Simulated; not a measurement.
## Hyperfine shifts in NaTiSi2O6 from spin-polarised DFT

Aim: the shifts that the unpaired electrons of Ti give to the NMR lines of 23Na, 29Si and 17O in NaTiSi2O6 at 330 K.

Calculated with an electronic-structure code; DFT, PBEsol+U, plane-wave PAW, default files (PAW set soft_2), collinear spin, scalar-relativistic.

## 1. The starting structure

The cell holds 20 atoms: 2 Ti, 4 Si, 2 Na and 12 O. Its edges and angles: a = 5.299 Å, b = 6.540 Å, c = 6.600 Å, α = 84.7°, β = 77.7°, γ = 77.8°.

The cell is an entry of the Crystallography Open Database; it need not be the form that is stable at ambient conditions. The atoms were relaxed beforehand at this level of theory at fixed cell, with all moments parallel.

## 2. The ferromagnetic state

With all Ti moments parallel, the spin density at each nucleus is that of the fully magnetised paramagnet. A Hubbard U holds the open shell closer to the ion than the plain functional does, which changes how much spin reaches the ligands.

The input, input.yaml:

```yaml
crystal:
  lattice:
    - [5.2993, 0.0, 0.0]
    - [1.3875571048, 6.3907005438, 0.0]
    - [1.4060005494, 0.3185776133, 6.4406265813]
  atoms:
    - { symbol: Ti, position: [0.7486642963, 0.4032826536, 0.0962858582], spin: 1.0 }
    - { symbol: Ti, position: [0.2513357037, 0.5967173464, 0.9037141418], spin: 1.0 }
    - { symbol: Si, position: [0.7603658752, 0.88049502, 0.2030515113] }
    - { symbol: Si, position: [0.2396341248, 0.11950498, 0.7969484887] }
    - { symbol: Si, position: [0.2601785605, 0.6997309714, 0.3827617454] }
    - { symbol: Si, position: [0.7398214395, 0.3002690286, 0.6172382546] }
    - { symbol: Na, position: [0.2473002918, 0.1953521391, 0.302558352] }
    - { symbol: Na, position: [0.7526997082, 0.8046478609, 0.697441648] }
    - { symbol: O, position: [0.6913049593, 0.1156577097, 0.1088669407] }
    - { symbol: O, position: [0.3086950407, 0.8843422903, 0.8911330593] }
    - { symbol: O, position: [0.8523212439, 0.6974163498, 0.0351433972] }
    - { symbol: O, position: [0.1476787561, 0.3025836502, 0.9648566028] }
    - { symbol: O, position: [0.989150264, 0.863911715, 0.3411122027] }
    - { symbol: O, position: [0.010849736, 0.136088285, 0.6588877973] }
    - { symbol: O, position: [0.4879638947, 0.8412303526, 0.3645455455] }
    - { symbol: O, position: [0.5120361053, 0.1587696474, 0.6354544545] }
    - { symbol: O, position: [0.3537902866, 0.5334328749, 0.1983681562] }
    - { symbol: O, position: [0.6462097134, 0.4665671251, 0.8016318438] }
    - { symbol: O, position: [0.1895233405, 0.6064792284, 0.6156554884] }
    - { symbol: O, position: [0.8104766595, 0.3935207716, 0.3843445116] }
magnetization:
  spin_polarized: true
kpoints:
  mp_grid: { grid: [5, 4, 4] }
scf:
  lower_state_search: "off"
  occupations: { method: fermi_dirac, width: 0.02 }
hamiltonian:
  xc: pbesol
  hubbard: [{ species: Ti, l: d, u_eff: 3 }]
output:
  efg:
    contact_densities: true
    quadrupole_moments_barn: { Ti: 0.302, Na: 0.104, O: -0.02558 }
  forces: false
  write_density: true
  write_potential: true
  elf: true
  volumetric_format: npy
```

Started as:

```sh
$ dft run input.yaml --threads 4 --pin off --max-ram 16384MiB --backend cpu --events-out ev --progress --plain --runs-dir out
```

Numbers of over 12 decimals in the logs are rounded to 6 here.

Output:

```text
[a pick of lines, long numbers rounded; other set-up, energy and force rows are left out]
Functional definition: PBEsol
Crystal: 20 atoms, lattice volume = 218.120 Å³
Basis set: ecut = 420 eV, 4259 PW (Γ)
Symmetry: 2 space group operations
Magnetic group: BNS 2.4 (UNI 4), of the structure as read, at distance tolerance 6.0e-5 Å
k-points: 42 of 80
Functional: x = pbesol(κ = 0.804, μ = 0.123457), c = pbesol(β = 0.046)
SCF iter   1: F=—  HF=-17142.576009 eV  |F-HF|=—  |Δ(HF+E_count)|=         —  Δρ=4.74e-2 (↑4.74e-2 ↓4.71e-2)  dr2=2.57e1  dr2_m=1.45e-1  M=2.000 μB ∫|m|=2.437 μB  β_m=1.00  ethr=3.10e-3  ⟨swp⟩=6.0  Hψ=29891  notcnv=0  defer=144
preconditioner: auto → Kerker (q_TF=auto, 2.503 Å⁻¹)  [metal: Δε(μ)=0.018 eV  Ē_g=13.708 eV  σ=0.020 eV  W_gap=0.22  n_scr=58 (ndim 8)  ℏωp=24.9 eV  f_vac=0.000  D(μ)=7.95/eV (n_scr^D=62)]
SCF iter   2: F=—  HF=-17139.171101 eV  |F-HF|=—  |Δ(HF+E_count)|=    3.40e0  Δρ=3.23e-2 (↑3.23e-2 ↓3.14e-2)  dr2=1.36e1  dr2_m=1.87e-2  M=2.000 μB ∫|m|=2.424 μB  β_m=1.00  ethr=3.10e-3  ⟨swp⟩=2.4  Hψ=13596  notcnv=0  defer=1165
SCF iter   3: F=—  HF=-17136.000009 eV  |F-HF|=—  |Δ(HF+E_count)|=    3.17e0  Δρ=1.59e-2 (↑1.59e-2 ↓1.40e-2)  dr2=2.36e0  dr2_m=2.75e-2  M=2.000 μB ∫|m|=2.290 μB  β_m=0.30  ethr=3.10e-3  ⟨swp⟩=3.5  Hψ=13855  notcnv=0  defer=1165
SCF iter   4: F=—  HF=-17135.571977 eV  |F-HF|=—  |Δ(HF+E_count)|=   4.28e-1  Δρ=1.03e-2 (↑1.03e-2 ↓5.51e-3)  dr2=4.92e-1  dr2_m=5.58e-2  M=2.000 μB ∫|m|=2.254 μB  β_m=0.30  ethr=1.82e-3  ⟨swp⟩=3.3  Hψ=14107  notcnv=0  defer=1140
SCF iter   5: F=—  HF=-17135.769479 eV  |F-HF|=—  |Δ(HF+E_count)|=   1.98e-1  Δρ=1.01e-2 (↑1.01e-2 ↓5.32e-3)  dr2=2.67e-1  dr2_m=6.31e-2  M=2.000 μB ∫|m|=2.238 μB  β_m=1.00  ethr=3.78e-4  ⟨swp⟩=2.4  Hψ=8791  notcnv=0  defer=1140
SCF iter   6: F=—  HF=-17135.971842 eV  |F-HF|=—  |Δ(HF+E_count)|=   2.02e-1  Δρ=2.91e-3 (↑2.42e-3 ↓2.91e-3)  dr2=5.29e-2  dr2_m=2.42e-3  M=2.000 μB ∫|m|=2.215 μB  β_m=0.30  ethr=2.06e-4  ⟨swp⟩=2.7  Hψ=13318  notcnv=0  defer=1137
SCF iter   7: F=—  HF=-17136.122858 eV  |F-HF|=—  |Δ(HF+E_count)|=   1.51e-1  Δρ=1.83e-3 (↑1.75e-3 ↓1.83e-3)  dr2=2.83e-2  dr2_m=2.61e-3  M=2.000 μB ∫|m|=2.197 μB  β_m=0.30  ethr=4.07e-5  ⟨swp⟩=2.0  Hψ=7929  notcnv=0  defer=1222
SCF iter   8: F=—  HF=-17136.206507 eV  |F-HF|=—  |Δ(HF+E_count)|=   8.36e-2  Δρ=1.52e-3 (↑1.52e-3 ↓1.40e-3)  dr2=2.04e-2  dr2_m=2.04e-3  M=2.000 μB ∫|m|=2.184 μB  β_m=0.65  ethr=2.17e-5  ⟨swp⟩=2.0  Hψ=7449  notcnv=0  defer=1328
SCF iter   9: F=—  HF=-17136.302135 eV  |F-HF|=—  |Δ(HF+E_count)|=   9.56e-2  Δρ=5.18e-4 (↑5.18e-4 ↓4.38e-4)  dr2=4.97e-3  dr2_m=1.58e-4  M=2.000 μB ∫|m|=2.143 μB  β_m=0.82  ethr=1.57e-5  ⟨swp⟩=2.3  Hψ=11707  notcnv=0  defer=1328
SCF iter  10: F=—  HF=-17136.302169 eV  |F-HF|=—  |Δ(HF+E_count)|=   3.41e-5  Δρ=3.37e-4 (↑3.37e-4 ↓2.57e-4)  dr2=2.34e-3  dr2_m=3.38e-5  M=2.000 μB ∫|m|=2.138 μB  β_m=0.91  ethr=3.82e-6  ⟨swp⟩=1.0  Hψ=7019  notcnv=0  defer=1325
SCF iter  11: F=—  HF=-17136.302076 eV  |F-HF|=—  |Δ(HF+E_count)|=   9.34e-5  Δρ=2.65e-4 (↑2.65e-4 ↓1.76e-4)  dr2=4.80e-4  dr2_m=2.69e-5  M=2.000 μB ∫|m|=2.133 μB  β_m=0.96  ethr=1.80e-6  ⟨swp⟩=2.2  Hψ=10419  notcnv=0  defer=1325
SCF iter  12: F=—  HF=-17136.302196 eV  |F-HF|=—  |Δ(HF+E_count)|=   1.20e-4  Δρ=2.21e-4 (↑2.21e-4 ↓1.22e-4)  dr2=1.44e-4  dr2_m=1.88e-5  M=2.000 μB ∫|m|=2.134 μB  β_m=0.98  ethr=3.69e-7  ⟨swp⟩=2.0  Hψ=10426  notcnv=0  defer=1325
SCF iter  13: F=—  HF=-17136.302418 eV  |F-HF|=—  |Δ(HF+E_count)|=   2.22e-4  Δρ=1.52e-4 (↑1.52e-4 ↓6.13e-5)  dr2=6.12e-5  dr2_m=9.38e-6  M=2.000 μB ∫|m|=2.136 μB  β_m=0.99  ethr=1.11e-7  ⟨swp⟩=2.0  Hψ=11396  notcnv=0  defer=1325
SCF iter  14: F=—  HF=-17136.302469 eV  |F-HF|=—  |Δ(HF+E_count)|=   5.08e-5  Δρ=1.22e-4 (↑1.22e-4 ↓4.82e-5)  dr2=3.01e-5  dr2_m=6.81e-6  M=2.000 μB ∫|m|=2.136 μB  β_m=0.99  ethr=4.71e-8  ⟨swp⟩=2.0  Hψ=12030  notcnv=0  defer=1325
SCF iter  15: F=—  HF=-17136.302626 eV  |F-HF|=—  |Δ(HF+E_count)|=   1.57e-4  Δρ=7.90e-5 (↑7.90e-5 ↓3.26e-5)  dr2=1.59e-5  dr2_m=2.42e-6  M=2.000 μB ∫|m|=2.136 μB  β_m=1.00  ethr=2.31e-8  ⟨swp⟩=2.1  Hψ=11551  notcnv=0  defer=1325
SCF iter  16: F=—  HF=-17136.302704 eV  |F-HF|=—  |Δ(HF+E_count)|=   7.82e-5  Δρ=4.02e-5 (↑4.02e-5 ↓2.47e-5)  dr2=8.17e-6  dr2_m=5.11e-7  M=2.000 μB ∫|m|=2.137 μB  β_m=1.00  ethr=1.22e-8  ⟨swp⟩=2.5  Hψ=11806  notcnv=0  defer=1325
SCF iter  17: F=—  HF=-17136.302723 eV  |F-HF|=—  |Δ(HF+E_count)|=   1.88e-5  Δρ=1.73e-5 (↑1.73e-5 ↓1.67e-5)  dr2=4.26e-6  dr2_m=1.02e-7  M=2.000 μB ∫|m|=2.137 μB  β_m=1.00  ethr=6.28e-9  ⟨swp⟩=2.1  Hψ=11399  notcnv=0  defer=1325
SCF iter  18: F=—  HF=-17136.302724 eV  |F-HF|=—  |Δ(HF+E_count)|=   9.51e-7  Δρ=1.06e-5 (↑1.06e-5 ↓7.09e-6)  dr2=8.61e-7  dr2_m=1.76e-8  M=2.000 μB ∫|m|=2.137 μB  β_m=0.94  ethr=3.28e-9  ⟨swp⟩=2.0  Hψ=11511  notcnv=0  defer=1325
SCF iter  19: F=—  HF=-17136.302724 eV  |F-HF|=—  |Δ(HF+E_count)|=   3.60e-8  Δρ=5.38e-6 (↑4.78e-6 ↓5.38e-6)  dr2=2.73e-7  dr2_m=3.07e-9  M=2.000 μB ∫|m|=2.137 μB  β_m=0.93  ethr=6.62e-10  ⟨swp⟩=2.0  Hψ=11539  notcnv=0  defer=1325
SCF iter  20: F=-17136.302724 eV  HF=-17136.302724 eV  |F-HF|=3.40e-8  |Δ(HF+E_count)|=   4.66e-8  Δρ=2.06e-6 (↑2.06e-6 ↓1.89e-6)  dr2=5.56e-8  dr2_m=4.89e-10  M=2.000 μB ∫|m|=2.137 μB  ethr=7.69e-11  ⟨swp⟩=12.5  Hψ=31427  notcnv=0
[...]
atom   2  Ti V_zz =    +7.887553   η = 0.3816   by run symmetry: allowed   C_q = +57.5975 MHz
            electrostatic potential = -2525.401223 V   contact ρ = 56638.299309 e/Å³   contact ρ_s (e/Å³): all electrons -0.761673, valence +1.026635
  atom   3  Si V_zz =    -2.896699   η = 0.1600   by run symmetry: allowed
            electrostatic potential = -1358.095223 V   contact ρ = 12753.132880 e/Å³   contact ρ_s (e/Å³): all electrons +0.097174, valence +0.097653
  atom   4  Si V_zz =    -2.896699   η = 0.1600   by run symmetry: allowed
            electrostatic potential = -1358.095223 V   contact ρ = 12753.132880 e/Å³   contact ρ_s (e/Å³): all electrons +0.097174, valence +0.097653
  atom   5  Si V_zz =    -3.319931   η = 0.1412   by run symmetry: allowed
            electrostatic potential = -1358.146957 V   contact ρ = 12753.166990 e/Å³   contact ρ_s (e/Å³): all electrons +0.129226, valence +0.130007
  atom   6  Si V_zz =    -3.319931   η = 0.1412   by run symmetry: allowed
            electrostatic potential = -1358.146957 V   contact ρ = 12753.166990 e/Å³   contact ρ_s (e/Å³): all electrons +0.129226, valence +0.130007
  atom   7  Na V_zz =    +1.158545   η = 0.2930   by run symmetry: allowed   C_q = +2.9134 MHz
            electrostatic potential = -980.435399 V   contact ρ = 5875.979251 e/Å³   contact ρ_s (e/Å³): all electrons +0.009224, valence +0.008949
  atom   8  Na V_zz =    +1.158545   η = 0.2930   by run symmetry: allowed   C_q = +2.9134 MHz
            electrostatic potential = -980.435399 V   contact ρ = 5875.979251 e/Å³   contact ρ_s (e/Å³): all electrons +0.009224, valence +0.008949
  atom   9  O  V_zz =    +5.608287   η = 0.1267   by run symmetry: allowed   C_q = -3.4688 MHz
            electrostatic potential = -622.389446 V   contact ρ = 2141.800438 e/Å³   contact ρ_s (e/Å³): all electrons -0.070502, valence -0.075727
  atom  10  O  V_zz =    +5.608287   η = 0.1267   by run symmetry: allowed   C_q = -3.4688 MHz
            electrostatic potential = -622.389446 V   contact ρ = 2141.800438 e/Å³   contact ρ_s (e/Å³): all electrons -0.070502, valence -0.075727
  atom  11  O  V_zz =    +5.026232   η = 0.5777   by run symmetry: allowed   C_q = -3.1088 MHz
            electrostatic potential = -621.829187 V   contact ρ = 2141.559648 e/Å³   contact ρ_s (e/Å³): all electrons -0.054652, valence -0.056645
  atom  12  O  V_zz =    +5.026232   η = 0.5777   by run symmetry: allowed   C_q = -3.1088 MHz
            electrostatic potential = -621.829187 V   contact ρ = 2141.559648 e/Å³   contact ρ_s (e/Å³): all electrons -0.054652, valence -0.056645
  atom  13  O  V_zz =    +8.508202   η = 0.1948   by run symmetry: allowed   C_q = -5.2625 MHz
            electrostatic potential = -621.428815 V   contact ρ = 2140.509382 e/Å³   contact ρ_s (e/Å³): all electrons +0.012299, valence +0.012725
  atom  14  O  V_zz =    +8.508202   η = 0.1948   by run symmetry: allowed   C_q = -5.2625 MHz
            electrostatic potential = -621.428815 V   contact ρ = 2140.509382 e/Å³   contact ρ_s (e/Å³): all electrons +0.012299, valence +0.012725
  atom  15  O  V_zz =    +8.522416   η = 0.1869   by run symmetry: allowed   C_q = -5.2713 MHz
            electrostatic potential = -621.436816 V   contact ρ = 2140.511908 e/Å³   contact ρ_s (e/Å³): all electrons +0.010555, valence +0.010731
  atom  16  O  V_zz =    +8.522416   η = 0.1869   by run symmetry: allowed   C_q = -5.2713 MHz
            electrostatic potential = -621.436816 V   contact ρ = 2140.511908 e/Å³   contact ρ_s (e/Å³): all electrons +0.010555, valence +0.010731
  atom  17  O  V_zz =    +4.977274   η = 0.5114   by run symmetry: allowed   C_q = -3.0786 MHz
            electrostatic potential = -621.859527 V   contact ρ = 2141.562146 e/Å³   contact ρ_s (e/Å³): all electrons -0.050735, valence -0.050503
  atom  18  O  V_zz =    +4.977274   η = 0.5114   by run symmetry: allowed   C_q = -3.0786 MHz
            electrostatic potential = -621.859527 V   contact ρ = 2141.562146 e/Å³   contact ρ_s (e/Å³): all electrons -0.050735, valence -0.050503
  atom  19  O  V_zz =    +5.792087   η = 0.2096   by run symmetry: allowed   C_q = -3.5825 MHz
            electrostatic potential = -622.495204 V   contact ρ = 2141.788391 e/Å³   contact ρ_s (e/Å³): all electrons -0.067033, valence -0.060924
  atom  20  O  V_zz =    +5.792087   η = 0.2096   by run symmetry: allowed   C_q = -3.5825 MHz
            electrostatic potential = -622.495204 V   contact ρ = 2141.788391 e/Å³   contact ρ_s (e/Å³): all electrons -0.067033, valence -0.060924
--- Band table (eV; the first three rows and the last of 84) ---
  k-point 0 ↑: bands = ["-49.5356", "-49.5174", "-42.4647", "-42.4646", "-26.1878", "-26.1439", "-25.8638", "-25.8199", "-25.7778", "-25.7018", "-14.6071", "-14.6024", "-14.5982", "-14.5945", "-14.5929", "-14.5755", "-13.4593", "-13.1103", "-11.8671", "-11.8093", "-11.5280", "-11.4958", "-11.4732", "-11.0608", "-10.7328", "-10.6085", "-10.5258", "-10.4982", "-2.4471", "-2.3970", "-0.4065", "0.3883", "0.6204", "0.7652 [...]
  k-point 1 ↑: bands = ["-49.5356", "-49.5174", "-42.4647", "-42.4646", "-26.1878", "-26.1439", "-25.8638", "-25.8200", "-25.7777", "-25.7018", "-14.6132", "-14.6065", "-14.5987", "-14.5930", "-14.5912", "-14.5776", "-13.4008", "-13.1397", "-11.8669", "-11.8101", "-11.5744", "-11.5020", "-11.4007", "-11.0781", "-10.7103", "-10.6195", "-10.5736", "-10.5087", "-2.4504", "-2.3964", "-0.2610", "0.4042", "0.5828", "0.7128 [...]
  k-point 2 ↑: bands = ["-49.5357", "-49.5174", "-42.4647", "-42.4646", "-26.1878", "-26.1439", "-25.8638", "-25.8202", "-25.7777", "-25.7018", "-14.6185", "-14.6107", "-14.5989", "-14.5916", "-14.5910", "-14.5788", "-13.3115", "-13.2004", "-11.8667", "-11.8110", "-11.6070", "-11.4996", "-11.3417", "-11.1002", "-10.6669", "-10.6551", "-10.6220", "-10.5188", "-2.4535", "-2.3961", "-0.0779", "0.4568", "0.5104", "0.6194 [...]
  k-point 41 ↓: bands = ["-48.6749", "-48.6690", "-42.4639", "-42.4638", "-25.8631", "-25.8463", "-24.7469", "-24.7300", "-24.6414", "-24.5857", "-14.6107", "-14.6102", "-14.6058", "-14.5922", "-14.5893", "-14.5781", "-12.9139", "-12.8457", "-12.6059", "-12.4280", "-11.3600", "-11.2855", "-11.2161", "-11.1145", "-10.6924", "-10.6909", "-10.5347", "-10.5282", "-1.5552", "-1.5135", "-0.6655", "-0.6069", "0.7874", "0.84 [...]
Occupation matrices written to <dir>
[key lines of the parts left out:]
SCF converged after 20 iterations
Magnetization: 2.0000 μB (66.0000 up, 64.0000 down)
Free energy (F): -17136.302724 eV
Fermi energy:    9.267096 eV
```

Run time: 74 s. Hardware: 4 threads of Arm Neoverse V1, shared host; peak memory 1.7 GiB; 4.3 min of CPU time.

The cell holds 2.00 μB on 2 Ti, so S = 0.50. The contact field is B = (2μ₀/3) μB ρ_s, 7.769 T for 1 e/Å³, and A_iso = γB/(2πS) sums over all ions. The valence part leaves out the polarisation of the shells that the files keep in the core (H has none; for Li and Na most or all inner electrons count as valence):

```csv
site,atom,atoms in cell,links to Ti,field (T),valence part (T),A_iso (MHz)
Na,7,2,3 Ti through links of 91 to 95° (4) and 103° (2),0.0717,0.0695,1.62
Si(1),3,2,3 Ti through links of 121 to 123° (2) and 147° (1),0.755,0.759,-12.8
Si(2),5,2,3 Ti through links of 121 to 123° (2) and 146° (1),1.00,1.01,-17.0
O(1),9,2,bonded to 1 Ti at 1.96 Å,-0.548,-0.588,6.33
O(2),11,2,bonded to 2 Ti at 2.09 Å,-0.425,-0.440,4.90
O(3),13,2,no Ti within 3.2 Å,0.0956,0.0989,-1.10
O(4),15,2,no Ti within 3.2 Å,0.0820,0.0834,-0.947
O(5),17,2,bonded to 2 Ti at 2.08 to 2.11 Å,-0.394,-0.392,4.55
O(6),19,2,bonded to 1 Ti at 1.99 Å,-0.521,-0.473,6.01
```

Spin density in the bc plane at fractional x = 0.240, with atoms of Ti and Si and Na within 0.2 Å of it.

Values in e/Å³, 10 rows by 16 columns, each cell a mean:
```
0.00 0.00 0.00 0.00 0.00 0.00 0.00 0.01 0.08 0.52 0.51 0.12 0.01 0.00 0.00 0.00
0.00 0.00 0.00 0.00 0.00 0.00 0.00 0.02 0.11 0.33 0.14 0.00 0.00 0.00 0.00 0.00
0.00 0.00 0.00 0.00 0.00 0.00 0.00 0.00 0.01 0.01 0.00 0.00 0.00 0.00 0.00 0.00
0.00 0.00 0.00 0.00 0.00 0.00 0.00 0.00 0.00 0.00 0.00 0.00 0.00 0.00 0.00 0.00
0.00 0.00 0.00 0.00 0.00 0.00 0.00 0.00 0.00 0.01 0.00 0.00 0.00 0.00 0.00 0.00
0.00 0.00 0.00 0.00 0.00 0.00 0.00 0.00 0.00 0.00 0.00 0.00 0.00 0.00 0.00 0.00
0.00 0.00 0.00 0.00 0.00 0.00 0.00 0.00 0.00 0.00 0.00 0.00 0.00 0.00 0.00 0.00
0.00 0.00 0.00 0.00 0.00 0.00 0.00 0.00 0.00 0.00 0.00 0.00 0.00 0.00 0.00 0.00
0.00 0.00 0.00 0.00 0.00 0.00 0.00 0.00 0.01 0.01 0.01 0.00 0.00 0.00 0.00 0.00
0.00 0.00 0.00 0.00 0.01 0.01 0.00 0.00 0.00 0.05 0.10 0.04 0.01 0.00 0.00 0.00
```
Columns run along b (6.5 Å), rows up along c (6.6 Å). Atoms in or near the plane, at fractional coordinates: Ti at (0.60, 0.90), Si at (0.12, 0.80), Si at (0.70, 0.38), Na at (0.20, 0.30).

[end of part 1 of 2]

[Logs are printed without paths, hosts, clocks, repeated set-up lines and the standing remarks that a program may print on its own settings, such as how far it seeks lower states.]

[Hosts, paths, dates, database ids (printed as entryN), source tags and the programs' standing remarks are cut or masked in the printed files.]
